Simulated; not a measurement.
## TbCuGe: Hubbard U from linear response

Aim: a Hubbard U for Tb in TbCuGe from linear response.

Method: functionals named at each step; plane waves, U on orthogonalised atomic orbitals unless named otherwise, collinear spin, no spin–orbit coupling.

In doubt: a part-filled 4f shell, where there is one, can sit in one of many states, so energies may not be the lowest and differences between runs may mislead.

## 1. The structure

Symmetry: P6_3mc, No. 186, hexagonal system. The conventional cell has a = 4.220 Å, b = 4.220 Å, c = 7.389 Å, α = 90.00°, β = 90.00°, γ = 120.00°. Nearest to Tb lie 6 Cu at 2.95 to 3.17 Å and 6 Ge at 2.97 to 3.15 Å. Nearest to Cu lie 3 Ge at 2.46 Å and 6 Tb at 2.95 to 3.17 Å. Nearest to Ge lie 3 Cu at 2.46 Å and 6 Tb at 2.97 to 3.15 Å. Farther neighbours are not listed.

As a file:

```cif
data_structure
_symmetry_space_group_name_H-M 'P 1'
_symmetry_Int_Tables_number 1
_cell_length_a 4.2197
_cell_length_b 4.2197
_cell_length_c 7.3886
_cell_angle_alpha 90.000
_cell_angle_beta 90.000
_cell_angle_gamma 120.000
_cell_volume 113.93
loop_
_atom_site_label
_atom_site_type_symbol
_atom_site_fract_x
_atom_site_fract_y
_atom_site_fract_z
_atom_site_occupancy
Tb1 Tb 0.00000 0.00000 0.75218 1
Tb2 Tb 0.00000 0.00000 0.25218 1
Cu3 Cu 0.66667 0.33333 0.52599 1
Cu4 Cu 0.33333 0.66667 0.02599 1
Ge5 Ge 0.33333 0.66667 0.48233 1
Ge6 Ge 0.66667 0.33333 0.98233 1
```

The cell comes from a database of computed structures, and need not be the one that the compound takes in experiment.

Open 4f shells have many stationary orbital fillings and no spin–orbit coupling acts here, so energy differences of a few meV can stem from the filling and not from the order.

## 2. The magnetic state

The response depends on the magnetic state, so a state is chosen first, with a typed U.

2 starts were run under PBE with U = 6.12 eV on Tb f, ortho-atomic projectors; the lowest per atom is taken, and its run is shown. Energies are taken at zero occupation width.

The input, input.yaml:

```yaml
crystal:
  lattice:
    - [4.219695125, 0.0, 0.0]
    - [-2.109847563, 3.654363175, 0.0]
    - [0.0, 0.0, 14.7771323]
  atoms:
    - { symbol: Tb, position: [0.0, 0.0, 0.376089415], spin: 6.0 }
    - { symbol: Tb, position: [0.0, 0.0, 0.876089415], spin: -6.0 }
    - { symbol: Tb, position: [0.0, 0.0, 0.126089415], spin: 6.0 }
    - { symbol: Tb, position: [0.0, 0.0, 0.626089415], spin: -6.0 }
    - { symbol: Cu, position: [0.666666667, 0.333333333, 0.26299657] }
    - { symbol: Cu, position: [0.666666667, 0.333333333, 0.76299657] }
    - { symbol: Cu, position: [0.333333333, 0.666666667, 0.01299657] }
    - { symbol: Cu, position: [0.333333333, 0.666666667, 0.51299657] }
    - { symbol: Ge, position: [0.333333333, 0.666666667, 0.241163515] }
    - { symbol: Ge, position: [0.333333333, 0.666666667, 0.741163515] }
    - { symbol: Ge, position: [0.666666667, 0.333333333, 0.491163515] }
    - { symbol: Ge, position: [0.666666667, 0.333333333, 0.991163515] }
magnetization:
  spin_polarized: true
kpoints:
  mp_grid: { grid: [8, 8, 2] }
hamiltonian:
  xc: pbe
  hubbard:
    sites: [{ species: Tb, l: f, u_eff: 6.12 }]
    projectors: ortho-atomic
scf:
  occupations: { method: fermi_dirac, width: 0.1 }
output:
  eigenvalues: true
  write_density: true
  write_potential: true
  elf: true
  volumetric_format: npy
```

Command:

```console
dft run input.yaml --threads 4 --pin off --max-ram 14336MiB --backend cpu --events-out ev --progress --plain --runs-dir out
```

Numbers of over 12 decimals in the logs are rounded to 6 here.

The log of the run:

```text
Engine: dft, aarch64-unknown-linux-gnu
Pseudopotentials: kind: paw
Pseudopotential: Tb, paw, valence charge 19, recommended cutoff 420 eV (normal), Tb.paw
Pseudopotential: Cu, paw, valence charge 19, recommended cutoff 420 eV (normal), Cu.paw
Pseudopotential: Ge, paw, valence charge 14, recommended cutoff 420 eV (normal), Ge.paw
Functional definition: PBE
  parameter kappa = 0.804
  parameter beta = 0.066725
  exchange = pbe_x(kappa = kappa, mu = beta*pi^2/3)
  correlation = pbe_c(beta = beta)
Crystal: 12 atoms, lattice volume = 227.868 Å³
Basis set: ecut = 420 eV, 4447 PW (Γ)
Bands: 140, of which v1, the nominal top of the filled ones, is band 104 counted from 1 (103 counted from 0)
Symmetry: 6 space group operations
Space group: P3m1 (ITA 156), of the structure as read, at distance tolerance 6.1e-5 Å
Magnetic group: BNS 156.52 (UNI 1282), of the structure as read, at distance tolerance 6.1e-5 Å
k-points: 20 of 128 (time reversal used)
Non-local potential: Tb, projectors of the file, l = 0: 3, l = 1: 2, l = 2: 2, l = 3: 3
Non-local potential: Cu, projectors of the file, l = 0: 3, l = 1: 2, l = 2: 3, l = 3: 1
Non-local potential: Ge, projectors of the file, l = 0: 2, l = 1: 2, l = 2: 3, l = 3: 1
PAW form: soft (Blöchl's): semilocal exchange-correlation on the pseudo side does not see the compensation charge
PAW one-centre angular grid: Tb, 590 points (default); XC on 64 Gauss nodes
PAW one-centre angular grid: Cu, 590 points (default); XC on 64 Gauss nodes
PAW one-centre angular grid: Ge, 590 points (default); XC on 64 Gauss nodes
[...]
Per-site moments (μB) at R_I (Å): [(6.073314, 1.218667), (-6.073314, 1.218667), (6.073402, 1.218667), (-6.073402, 1.218667), (-0.010298, 1.013724), (0.010298, 1.013724), (0.00831322, 1.013724), (-0.0083131, 1.013724), (-0.021849, 1.013724), (0.021849, 1.013724), (-0.00871154, 1.013724), (0.0087116, 1.013724)]
Free energy (F): -83462.022531 eV
Harris-Foulkes:  -83462.022531 eV  (|F-HF|=1.05e-8)
Internal energy: -83461.928488 eV  (E = F + TS)
E sigma→0 (E₀):  -83461.975509 eV
Entropy (-TS):   -0.094043 eV (-7.837 meV/atom)
Fermi energy:    14.230208 eV
--- Per-component energies (eV) ---
  E_band       = -2006.478438
  E_kinetic    = 3081.539520
  E_local      = -37776.983100  (includes V_loc(G=0)·N_el)
  E_nonlocal   = 5833.584007
  E_hartree    = 16329.314627
  E_xc         = -1433.729856
  E_vxc        = -1561.897378  (∫ρ·V_xc dr)
  E_hubbard    = 0.489313  (on-site DFT+U / exact-exchange correction)
  E_vhub       = -97.198595  (the Hubbard potential's part of the band-sum identity)
  E_paw        = -41563.423551  (= ΣΔE_a)
  E_vpaw       = -4144.192519  (= ΣTr[D̂ρ^β])
  E_aug_tail   = 0.002492  (compensation charges beyond the density's cutoff)
  E_ewald      = -27932.721940
  E_smearing   = -0.094043  (= −TS)
  E_closure    = 0.000000  (closes the sum)
  Σ components = -83462.022531   (vs F -83462.022531, Δ=0.00e0)
--- Band table (eV; the first three rows and the last of 40) ---
  k-point 0 ↑: bands = [... 100 lower, 14.0414, 14.3384, 15.1633, 15.1633, 15.3105, 15.4556, 15.4556, 15.8345, ... 32 higher]
  k-point 1 ↑: bands = [... 100 lower, 14.6611, 14.6611, 14.8884, 14.8884, 15.1753, 15.2399, 15.2399, 15.3518, ... 32 higher]
  k-point 2 ↑: bands = [... 100 lower, 13.8101, 13.8260, 14.1580, 14.2861, 14.7620, 15.5452, 15.5597, 15.9131, ... 32 higher]
  k-point 19 ↓: bands = [... 100 lower, 13.0508, 13.0897, 13.1322, 13.1757, 14.8909, 15.0350, 15.2165, 15.2393, ... 32 higher]
Occupation matrices written to <dir>
[key lines of the parts left out:]
SCF converged after 22 iterations (11 of them in the search for the orbital order of the open f shells)
Magnetization: 0.0000 μB (104.0000 up, 104.0000 down)
```

Run time: 3.3 min. Hardware: 4 threads of Arm Neoverse V2, shared host; peak memory 1.7 GiB.

The column dr2 measures how far the density is from self-consistency, as an energy; F and HF (Harris–Foulkes) agree once it is small.

```csv
start,atoms,final state,energy (meV an atom)
parallel ++,6,ferromagnetic,1.2
"compensated q=(0,0,1/2) +−+−",12,antiferromagnetic,0.0
```

Spin moment in the sphere by atom:

```
atom  spin moment in the sphere (μB)
 Tb1                            6.07
 Tb2                           -6.07
 Tb3                            6.07
 Tb4                           -6.07
 Cu5                           -0.01
 Cu6                            0.01
 Cu7                            0.01
 Cu8                           -0.01
 Ge9                           -0.02
Ge10                            0.02
Ge11                           -0.01
Ge12                            0.01
```

Spin density of the compensated q=(0,0,1/2) +−+− start:

Spin density in the ac plane at fractional y = 0.333, with atoms of Cu and Ge within 0.2 Å of it.

Ten even steps from '_' (-1.80 × 1e-2 e/Å³) to '@' (1.80 × 1e-2 e/Å³), each cell a mean:
```
====--======++++++++++++++==
--::..::::--==++**####**++==
..______..::--====++====----
::::--::::::----======------
====----========++++++======
++++====++++++++##@@%%++++++
==========++++++++++++++++++
------------==============--
::..::..::::----------------
::______..------------------
--::::::----==============--
==============++++==++++====
++++**++++++==============++
**##%%####**++==--::::--==++
%%@@@@@@%%##**++++==++++****
####**######****++++++******
++++****++++++++======++++++
====++++========::__..======
++++++++++==================
************++++++++++++++**
##%%##%%####****************
##@@@@@@%%******************
**######****++++++++++++++**
++++++++++++++====++====++++
```
Columns run along a (4.2 Å), rows up along c (14.8 Å). Atoms in or near the plane, at fractional coordinates: Cu at (0.67, 0.26), Cu at (0.67, 0.76), Ge at (0.67, 0.49), Ge at (0.67, 0.99).

## 3. PBE

A run without U, to see what the plain functional makes of this start.

The input, input.yaml:

```yaml
crystal:
  lattice:
    - [4.219695125, 0.0, 0.0]
    - [-2.109847563, 3.654363175, 0.0]
    - [0.0, 0.0, 14.7771323]
  atoms:
    - { symbol: Tb, position: [0.0, 0.0, 0.376089415], spin: 6.7 }
    - { symbol: Tb, position: [0.0, 0.0, 0.876089415], spin: -6.7 }
    - { symbol: Tb, position: [0.0, 0.0, 0.126089415], spin: 6.7 }
    - { symbol: Tb, position: [0.0, 0.0, 0.626089415], spin: -6.7 }
    - { symbol: Cu, position: [0.666666667, 0.333333333, 0.26299657] }
    - { symbol: Cu, position: [0.666666667, 0.333333333, 0.76299657] }
    - { symbol: Cu, position: [0.333333333, 0.666666667, 0.01299657] }
    - { symbol: Cu, position: [0.333333333, 0.666666667, 0.51299657] }
    - { symbol: Ge, position: [0.333333333, 0.666666667, 0.241163515] }
    - { symbol: Ge, position: [0.333333333, 0.666666667, 0.741163515] }
    - { symbol: Ge, position: [0.666666667, 0.333333333, 0.491163515] }
    - { symbol: Ge, position: [0.666666667, 0.333333333, 0.991163515] }
magnetization:
  spin_polarized: true
kpoints:
  mp_grid: { grid: [9, 9, 3] }
hamiltonian:
  xc: pbe
scf:
  occupations: { method: fermi_dirac, width: 0.1 }
output:
  eigenvalues: true
```

The log of the run:

```text
Warning: where an SCF of this run starts from atoms to list the orders of its open shells, Tb (sites 0, 2, from 0) starts with 5.55 μB on its 4f shell and 0.55 μB on its 5d shell, in the place of the 6.70 μB that the deck gives it: its open shells can hold no more by Hund's first rule. To start from spheres of the given moment, type scf.initial_density.shell_occupations: []
[...]
Crystal: 12 atoms, lattice volume = 227.868 Å³
Basis set: ecut = 420 eV, 4447 PW (Γ)
Bands: 141, of which v1, the nominal top of the filled ones, is band 104 counted from 1 (103 counted from 0)
Symmetry: 6 space group operations
[...]
k-points: 31 of 243 (time reversal used)
[...]
Starting moments: Σ|m| = 26.8 μB on 4 of 12 sites
[...]
SCF iter   1: F=—  HF=-83472.539872 eV  |F-HF|=—  |Δ(HF+E_count)|=         —  Δρ=1.31e-1 (↑1.31e-1 ↓1.31e-1)  dr2=1.17e2  dr2_m=3.81e-1  M=0.000 μB ∫|m|=23.636 μB  β_m=0.30  ethr=3.10e-3  ⟨swp⟩=6.0  Hψ=14775  notcnv=0  defer=33
[...]
SCF iter  40: F=-83463.643812 eV  HF=-83463.643812 eV  |F-HF|=4.08e-8  |Δ(HF+E_count)|=   1.40e-9  Δρ=2.46e-6 (↑2.46e-6 ↓2.46e-6)  dr2=3.49e-8  dr2_m=4.06e-9  M=0.000 μB ∫|m|=23.917 μB  ethr=9.99e-12  ⟨swp⟩=7.2  Hψ=17436  notcnv=0
SCF 1 converged in 40 iterations: F = -83463.643812 eV  dr2 = 3.49e-8
[...]
SCF converged after 40 iterations
Magnetization: 0.0000 μB (104.0000 up, 104.0000 down)
Absolute magnetization: 23.9192 μB (∫|ρ↑−ρ↓|, with the PAW one-centre terms)
[...]
Per-site moments (μB) at R_I (Å): [(5.859587, 1.218667), (-5.859587, 1.218667), (5.857770, 1.218667), (-5.857770, 1.218667), (0.00900636, 1.013724), (-0.00900636, 1.013724), (0.00779055, 1.013724), (-0.00779055, 1.013724), (-0.011517, 1.013724), (0.011517, 1.013724), (-0.00460087, 1.013724), (0.00460087, 1.013724)]
Free energy (F): -83463.643812 eV
[...]
Internal energy: -83462.939619 eV  (E = F + TS)
E sigma→0 (E₀):  -83463.291716 eV
Entropy (-TS):   -0.704192 eV (-58.683 meV/atom)
Fermi energy:    14.071498 eV
[...]
--- Band table (eV; the first three rows and the last of 62) ---
  k-point 0 ↑: bands = [... 100 lower, 13.9007, 13.9401, 14.0629, 14.3718, 14.3718, 14.4463, 14.5193, 14.5193, ... 33 higher]
  k-point 1 ↑: bands = [... 100 lower, 13.9508, 13.9508, 14.0899, 14.2699, 14.3062, 14.3062, 14.6630, 14.6630, ... 33 higher]
  k-point 2 ↑: bands = [... 100 lower, 13.8984, 13.9578, 13.9797, 14.0759, 14.0982, 14.3935, 14.4384, 14.4621, ... 33 higher]
  k-point 30 ↓: bands = [... 100 lower, 13.2031, 13.2081, 14.0076, 14.0583, 14.1847, 14.2053, 14.2852, 14.2854, ... 33 higher]
```

Run time: 2.7 min. Hardware: 4 threads; peak memory 2.3 GiB.

Numbers from this step:

```
magnetization  : 0 μB
final state    : antiferromagnetic
largest moment : 5.86 μB
```

## 4. PBE, one cell

The cheapest recipe shifts the site in the one cell.

Edit input.yaml of step 3 so:

```diff
@@ -21,5 +21,8 @@
 kpoints:
-  mp_grid: { grid: [9, 9, 3] }
+  mp_grid: { grid: [8, 8, 2] }
 hamiltonian:
   xc: pbe
+  hubbard:
+    sites: [{ species: Tb, l: f, u_eff: linear-response }]
+    projectors: ortho-atomic
 scf:
```

The log of the run:

```text
[...]
davidson cushion auto → off  (block headroom 37 ≥ Hubbard manifold empty extent 12; pin scf.eigensolver.cushion to override)
LR-U cycle 1: input U_eff = [0.000, 0.000, 0.000, 0.000] eV
Crystal: 12 atoms, lattice volume = 227.868 Å³
Basis set: ecut = 420 eV, 4447 PW (Γ)
Bands: 141, of which v1, the nominal top of the filled ones, is band 104 counted from 1 (103 counted from 0)
Symmetry: 6 space group operations
[...]
k-points: 20 of 128 (time reversal used)
[...]
Starting moments: Σ|m| = 26.8 μB on 4 of 12 sites
[...]
iter 1 solved again at ethr=5.12e-2 eV; its pass at ethr=1.00e-1 eV (dr2=1.06e2 eV) is discarded
[...]
SCF iter  10: F=—  HF=-83463.461354 eV  |F-HF|=—  |Δ(HF+E_count)|=   7.21e-2  Δρ=2.36e-2 (↑2.36e-2 ↓2.36e-2)  dr2=4.07e0  dr2_m=3.56e-1  M=0.000 μB ∫|m|=23.508 μB  β_m=0.30  ethr=7.14e-4  ⟨swp⟩=5.3  Hψ=5830  notcnv=0  defer=18
[...]
spin-set hold released at iteration 10 (site moments contracting): the magnetisation degrees of freedom join the quasi-Newton model from the next iteration; the mixer history was flushed
SCF iter  11: F=—  HF=-83466.715585 eV  |F-HF|=—  |Δ(HF+E_count)|=    3.25e0  Δρ=1.33e-1 (↑1.33e-1 ↓1.33e-1)  dr2=9.92e1  dr2_m=1.86e1  M=0.000 μB ∫|m|=23.106 μB  β_m=0.08  ethr=7.14e-4  ⟨swp⟩=4.8  Hψ=7249  notcnv=0  defer=9  recentre
[...]
SCF iter  62: F=-83463.640040 eV  HF=-83463.640040 eV  |F-HF|=1.46e-11  |Δ(HF+E_count)|=    0.00e0  Δρ=2.44e-8 (↑2.44e-8 ↓2.44e-8)  dr2=2.89e-12  dr2_m=5.99e-13  M=0.000 μB ∫|m|=23.926 μB  ethr=5.73e-12 (applied; sched 1.00e-12)  ⟨swp⟩=2.0  Hψ=5166  notcnv=0
SCF 1 converged in 62 iterations: F = -83463.640040 eV  dr2 = 2.89e-12
[...]
Starting moments: Σ|m| = 26.8 μB on 4 of 12 sites; this step starts from the density that it was given
[...]
the translation (0, 0, 0.5) carries every atom to within crystal.symmetry.tolerance of an atom of its element with the starting moment reversed, but both spin channels are solved: the Hamiltonian holds a term that the translation does not carry onto itself
[...]
SCF 2 converged in 43 iterations: F = -83463.536999 eV  dr2 = 9.72e-12
[...]
SCF 3 converged in 50 iterations: F = -83463.743108 eV  dr2 = 8.56e-12
[...]
SCF 4 converged in 51 iterations: F = -83463.536989 eV  dr2 = 7.34e-12
[...]
SCF 5 converged in 48 iterations: F = -83463.743118 eV  dr2 = 6.60e-12
LR-U cycle 1: largest |computed − input| of the U and V asked for = 5.3846 eV
LR-U result after 1 cycle(s), on one cell, whose images are shifted too, at d_alpha = 0.0125 eV:
  orbit [0]: n₀ = 8.2443, χ₀ = -3.7664 eV⁻¹, χ = -0.1753 eV⁻¹, U = 5.371 eV, projected Ū = 5.371 eV over the magnetic orbit of site 0 (written back: yes)
[...]
Projection onto the magnetic group — largest deviation of an averaged readout from the mean over its partners: max |U − Ū| = 2.7e-15 eV
Signs of the perturbation — the screened responses to the two lie 0.03 % off their mean on orbit [0]
[...]
SCF 6 converged in 37 iterations: F = -83462.086518 eV  dr2 = 2.64e-8
Symmetry: 3 space group operations
k-points: 24 of 128 (time reversal used)
[...]
SCF converged after 37 iterations
Magnetization: 0.0000 μB (104.0000 up, 104.0000 down)
Absolute magnetization: 24.9770 μB (∫|ρ↑−ρ↓|, with the PAW one-centre terms)
[...]
Per-site moments (μB) at R_I (Å): [(6.069043, 1.218667), (-6.069043, 1.218667), (6.069062, 1.218667), (-6.069062, 1.218667), (-0.00884637, 1.013724), (0.00884637, 1.013724), (0.00843258, 1.013724), (-0.00843258, 1.013724), (-0.021476, 1.013724), (0.021476, 1.013724), (-0.0086798, 1.013724), (0.0086798, 1.013724)]
Free energy (F): -83462.086518 eV
[...]
Internal energy: -83461.993206 eV  (E = F + TS)
E sigma→0 (E₀):  -83462.039862 eV
Entropy (-TS):   -0.093312 eV (-7.776 meV/atom)
Fermi energy:    14.228587 eV
[...]
--- Band table (eV; the first three rows and the last of 40) ---
  k-point 0 ↑: bands = [... 100 lower, 14.0350, 14.3402, 15.1649, 15.1649, 15.3104, 15.3709, 15.3709, 15.7634, ... 33 higher]
  k-point 1 ↑: bands = [... 100 lower, 14.6329, 14.6329, 14.8796, 14.8796, 15.1796, 15.2395, 15.2395, 15.3534, ... 33 higher]
  k-point 2 ↑: bands = [... 100 lower, 13.8015, 13.8210, 14.1494, 14.2875, 14.7649, 15.5334, 15.5405, 15.7980, ... 33 higher]
  k-point 19 ↓: bands = [... 100 lower, 13.0504, 13.0892, 13.1298, 13.1737, 14.8895, 15.0320, 15.2055, 15.2304, ... 33 higher]
Occupation matrices written to <dir>
```

Run time: 23 min. Hardware: 4 threads; peak memory 4.5 GiB.

Bare and screened response, and U:

| site | electrons | χ₀ (1/eV) | χ (1/eV) | U (eV) |
| --- | --- | --- | --- | --- |
| Tb1 | 8.244 | -3.766 | -0.1753 | 5.37 |
| Tb2 | 8.244 | -3.766 | -0.1753 | 5.37 |
| Tb3 | 8.245 | -3.833 | -0.1750 | 5.38 |
| Tb4 | 8.245 | -3.833 | -0.1750 | 5.38 |

For Tb1 the on-site elements alone give 1/χ₀ − 1/χ = 5.44 eV, the inverses of the full matrices 5.16 eV, and the program reports 5.37 eV, after an interpolation towards a dense mesh that it makes on unshifted meshes and on single cells of several shells. The state, moments and gap printed next belong to the closing SCF at this U.

This step gave:

```
magnetization  : 0 μB
final state    : antiferromagnetic
largest moment : 6.069 μB
```

U on Tb is 5.38 eV. All images of the site are shifted together here, so the value is not converged.

The run warns that the state on which the response was measured is in doubt.

(Continued in part 2 of 2.)

[Logs and program files are shortened in this print: banners, set-up blocks, solver, clock and traceback lines can be left out without a mark of their own.]

[Logs are printed without paths, hosts, clocks, repeated set-up lines and the standing remarks that a program may print on its own settings, such as how far it seeks lower states.]

[Hosts, paths, dates, database ids (printed as entryN), source tags and the programs' standing remarks are cut or masked in the printed files.]

[Where a cell is said to come from a database of computed structures, the database is the Materials Project.]
